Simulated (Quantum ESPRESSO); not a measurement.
# Zr (Zirconium): phonons by level of theory, part 4 of 4

Wanted: the same phonon run on Zr (Zirconium) at several levels.

Quantum ESPRESSO 7.5; DFT LDA, scalar-relativistic, plane waves, PseudoDojo norm-conserving pseudopotentials.

So far, frequency from linear response (cm⁻¹): step 11 (check by a frozen phonon, PBE, PseudoDojo NC) 152; step 12 (mode 4) 78.3.

**16. Modes with the sum rule, PBEsol, PseudoDojo NC**

Level of this step: DFT PBEsol, scalar-relativistic, plane waves, PseudoDojo norm-conserving pseudopotentials (Quantum ESPRESSO).

The input, dynmat.in:

```
&INPUT
  fildyn = 'g.dyn'
  asr    = 'crystal'
  fileig = 'dynmat.eig'
/
```

Command:

```sh
$ dynmat.x -in dynmat.in > dynmat.out
```

Log:

```text
[banner, memory and clock lines left out]
Program DYNMAT v.7.5

     Reading Dynamical Matrix from file g.dyn
     ...Force constants read
     ...epsilon and Z* not read (not found on file)
     Acoustic Sum Rule: || Z*(ASR) - Z*(orig)|| =    0.000000E+00
     Acoustic Sum Rule: ||dyn(ASR) - dyn(orig)||=    4.754798E-06
     A direction for q was not specified:TO-LO splitting will be absent

     Polarizability (A^3 units)
     multiply by 1.000000 for Clausius-Mossotti correction
         0.000000    0.000000    0.000000
         0.000000    0.000000    0.000000
         0.000000    0.000000    0.000000

     IR activities are in (D/A)^2/amu units

# mode   [cm-1]    [THz]      IR
    1     -0.00   -0.0000    0.0000
    2      0.00    0.0000    0.0000
    3      0.00    0.0000    0.0000
    4     71.73    2.1504    0.0000
    5     71.73    2.1504    0.0000
    6    162.61    4.8749    0.0000
```

Elapsed: 0.45 s, on 1 thread of Arm Neoverse V1, shared host.

Unit eigenvectors of the mass-weighted matrix after the sum rule; no LO-TO term. Modes at Γ:

| mode | frequency (cm⁻¹) | symmetry |
| --- | --- | --- |
| 1 | 0.0 | acoustic |
| 2 | 0.0 | acoustic |
| 3 | 0.0 | acoustic |
| 4 | 71.7 | E2g |
| 5 | 71.7 | E2g |
| 6 | 162.6 | B1g |

With PBEsol and PseudoDojo NC the highest optical mode lies at 163 cm⁻¹, -4.1 % from the first level, in a cell 3.1 % larger.

**17. A frozen mode, PBEsol, PseudoDojo NC**

The atoms are moved along one mode, by 0.015 Å at most in any Cartesian component, and the restoring forces give its frequency without the response code: a check of the response kernel of this functional.

The input, frozen.in:

```
&CONTROL
  calculation = 'scf'
  prefix      = 'x'
  outdir      = './tmp'
  pseudo_dir  = './pseudo'
  tprnfor     = .true.
/
&SYSTEM
  ibrav       = 4
  celldm(1)   = 6.02186913
  celldm(3)   = 1.60410842
  nat         = 2
  ntyp        = 1
  ecutwfc     = 66.0
  occupations = 'smearing'
  smearing    = 'mv'
  degauss     = 0.02
/
&ELECTRONS
  conv_thr         = 1.0d-11
  mixing_beta      = 0.7
  electron_maxstep = 100
/
ATOMIC_SPECIES
 Zr     91.2240  Zr.upf
ATOMIC_POSITIONS crystal
 Zr     0.333333333   0.666666667   0.252934439
 Zr     0.666666667   0.333333333   0.747065561
K_POINTS automatic
 15 15 8 0 0 0
```

Command:

```sh
$ OMP_NUM_THREADS=1 mpirun -n 4 pw.x -nk 4 -in frozen.in > frozen.out
```

Log:

```text
[banners, grids, parts of the stress and lines that vanish by symmetry left out]
[banner, memory and clock lines left out]
Program PWSCF v.7.5

[...]
kinetic-energy cutoff     =      66.0000  Ry
     charge density cutoff     =     264.0000  Ry
     scf convergence threshold =      1.0E-11
[...]
Exchange-correlation= PBESOL
                           (   1   4  10   8   0   0   0)
[...]
12 Sym. Ops., with inversion, found
[...]
number of k points=   192  Marzari-Vanderbilt smearing, width (Ry)=  0.0200
[...]
End of self-consistent calculation
[...]
the Fermi energy is    14.5487 ev
!    total energy              =    -202.38737221 Ry
[...]
convergence has been achieved in  10 iterations
[...]
atom    1 type  1   force =     0.00000000    0.00000000   -0.00524154
     atom    2 type  1   force =     0.00000000    0.00000000    0.00524154
     Total force =     0.007413     Total SCF correction =     0.000007

     XML data file, charge density, pseudopotentials, collected wavefunctions
```

The job ended after 31 s (4 MPI ranks).

Numbers from this step:

```yaml
frequency_from_the_forces: 163.7 cm⁻¹
frequency_from_linear_response: 162.6 cm⁻¹
```

The forces give 163.7 cm⁻¹ against 162.6 cm⁻¹ from linear response after the sum rule.

**18. Check by a frozen phonon, PBEsol, PseudoDojo NC**

The atoms are moved along one mode, by 0.015 Å at most in any Cartesian component, and the restoring forces give its frequency without the response code: a check of the response kernel of this functional.

frozen.in: that of step 17 with these lines changed.

```diff
@@ -26,4 +26,4 @@
 ATOMIC_POSITIONS crystal
- Zr     0.333333333   0.666666667   0.252934439
- Zr     0.666666667   0.333333333   0.747065561
+ Zr     0.337404985   0.665395653   0.250000000
+ Zr     0.662595015   0.334604347   0.750000000
 K_POINTS automatic
```

Log:

```text
[banners, grids, parts of the stress and lines that vanish by symmetry left out]
[banner, memory and clock lines left out]
Program PWSCF v.7.5

[...]
kinetic-energy cutoff     =      66.0000  Ry
     charge density cutoff     =     264.0000  Ry
     scf convergence threshold =      1.0E-11
[...]
Exchange-correlation= PBESOL
                           (   1   4  10   8   0   0   0)
[...]
4 Sym. Ops., with inversion, found ( 2 have fractional translation)
[...]
number of k points=   565  Marzari-Vanderbilt smearing, width (Ry)=  0.0200
[...]
End of self-consistent calculation
[...]
the Fermi energy is    14.5469 ev
!    total energy              =    -202.38748966 Ry
[...]
convergence has been achieved in   8 iterations
[...]
atom    1 type  1   force =    -0.00100945    0.00024346    0.00000000
     atom    2 type  1   force =     0.00100945   -0.00024346    0.00000000
     Total force =     0.001469     Total SCF correction =     0.000001

     XML data file, charge density, pseudopotentials, collected wavefunctions
```

Elapsed: 76 s, on 4 MPI ranks; 5.1 min of CPU time.

This step gave:

* frequency from the forces: 71.9 cm⁻¹
* frequency from linear response: 71.7 cm⁻¹

The forces give 71.9 cm⁻¹ against 71.7 cm⁻¹ from linear response after the sum rule.

**19. All levels side by side**

Crystal sum rule. Levels:

| functional | potentials | ecutwfc (Ry) | k mesh | volume (Å³/atom) | pressure (GPa) | gap (eV) | optical mode 1 (cm⁻¹) | optical mode 2 (cm⁻¹) | optical mode 3 (cm⁻¹) | mean ε∞ | CPU time (s) |
| --- | --- | --- | --- | --- | --- | --- | --- | --- | --- | --- | --- |
| LDA | PseudoDojo norm-conserving | 70 | 15x15x8 | 21.8 | 0 | 0 | 63.39 | 63.39 | 169.6 | – | 1333 |
| PBE | PseudoDojo norm-conserving | 66 | 15x15x8 | 23.4 | -0.01 | 0 | 78.26 | 78.26 | 152.1 | – | 1516 |
| PBEsol | PseudoDojo norm-conserving | 66 | 15x15x8 | 22.48 | -0.02 | 0 | 71.73 | 71.73 | 162.6 | – | 1332 |

**20. Results**

* space group after relaxation: P6_3/mmc
* volume per atom: 21.8 Å³
* highest optical zone-centre mode (no LO-TO term): 169.6 cm⁻¹
* lowest optical zone-centre mode: 63.4 cm⁻¹
* imaginary optical modes at the zone centre, first level (no q mesh in this session): none
* highest listed optical mode, LDA with PseudoDojo NC: 169.6 cm⁻¹
* highest listed optical mode, PBE with PseudoDojo NC: 152.1 cm⁻¹
* highest listed optical mode, PBEsol with PseudoDojo NC: 162.6 cm⁻¹

Counted from their means, the levels span 7.1 % in volume and 10.9 % in the highest listed mode. Levels with a larger cell give a softer mode. At the LDA level the optical modes of Zr (Zirconium) at the zone centre run from 63 to 170 cm⁻¹. These are harmonic frequencies at zero temperature: anharmonic shifts and linewidths and thermal expansion are left out. In a metal the frequencies hang on the k mesh and the smearing, most of all near Kohn anomalies.

[Host names and launcher messages were left out of these logs when they were recorded.]

[Logs are printed without paths, hosts, clocks, repeated set-up lines and the standing remarks that a program may print on its own settings, such as how far it seeks lower states.]

[Hosts, paths, dates, database ids (printed as entryN), source tags and the programs' standing remarks are cut or masked in the printed files.]
